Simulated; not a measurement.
Records of electronic-structure calculations.

### Supercells of liquid dimethyl carbonate at 300 K (180 atoms): plane waves and support functions

The cell holds 180 atoms: 45 C, 45 O and 90 H. Cell: a = 12.788 Å, b = 12.788 Å, c = 12.788 Å, α = 90.0°, β = 90.0°, γ = 90.0°. 15 dimethyl carbonate placed at random, at 1.07 g/cm^3; overlaps pushed apart, then 10 ps at 400 K with MMFF94 bonds, angles, torsions, charges and radii (Halgren, J. Comput. Chem. 17, 490 (1996)) in harmonic and 12-6 forms. Snapshot after 20 ps at 300 K and fixed volume. The density is a measured one.

```yaml
method: Kohn-Sham DFT, LDA, PAW (set soft_2), plane waves (and 2 further levels or steps)
program: unnamed code
settings_of_one_run: cutoff 420 eV, 2×2×2 k-mesh, fixed occupations, threads 6, outputs asked (dos, eigenvalues, forces, populations, stress), repeats 1×1×1, PAW set soft 2
cost: 7 runs, 4.7 min in all on 1 × NVIDIA H100 80GB HBM3 with 6 threads of AMD EPYC 7R13 (Zen 3), shared host (the runs of this entry)
notes: In some support-function runs the search for missed states was left out or partial. The highest filled and lowest empty levels differ by 5.12 eV (on the run’s k-points); a semilocal functional tends to put such gaps too low. In a disordered cell it changes from sample to sample and from frame to frame. The pressure of -2.1 GPa is that of one thermal frame, in which the classical model’s bond lengths enter as well as the volume, without the kinetic term and with the strain of bonds inside molecules. The functional has no dispersion term, which matters for the binding between molecules or layers, where LDA binds through overlap of densities alone.
free_energy_per_atom: -207.2033 eV/atom
pressure: -2.135 GPa
r_m_s_force_component: 0.8848 eV/Å
spacing_of_highest_filled_and_lowest_empty_level: 5.12 eV
wall_time_of_the_7_dft_runs: 4.7 min
```

With support functions, the time grows as the 1.2 power of the atom count between the two largest sizes, 1440 and 4860 atoms. With the truncated density matrix, the time grows as the 1.3 power of the atom count between the two largest sizes, 1440 and 4860 atoms.

[Logs are printed without paths, hosts, clocks, repeated set-up lines and the standing remarks that a program may print on its own settings, such as how far it seeks lower states.]

[Hosts, paths, dates, database ids (printed as entryN), source tags and the programs' standing remarks are cut or masked in the printed files.]

[The MMFF94 radii named for the starting cell were scaled by 0.96; in molecules described by MMFF94, hydrogen bound to N, O or S took a small fixed 12-6 site in their place.]
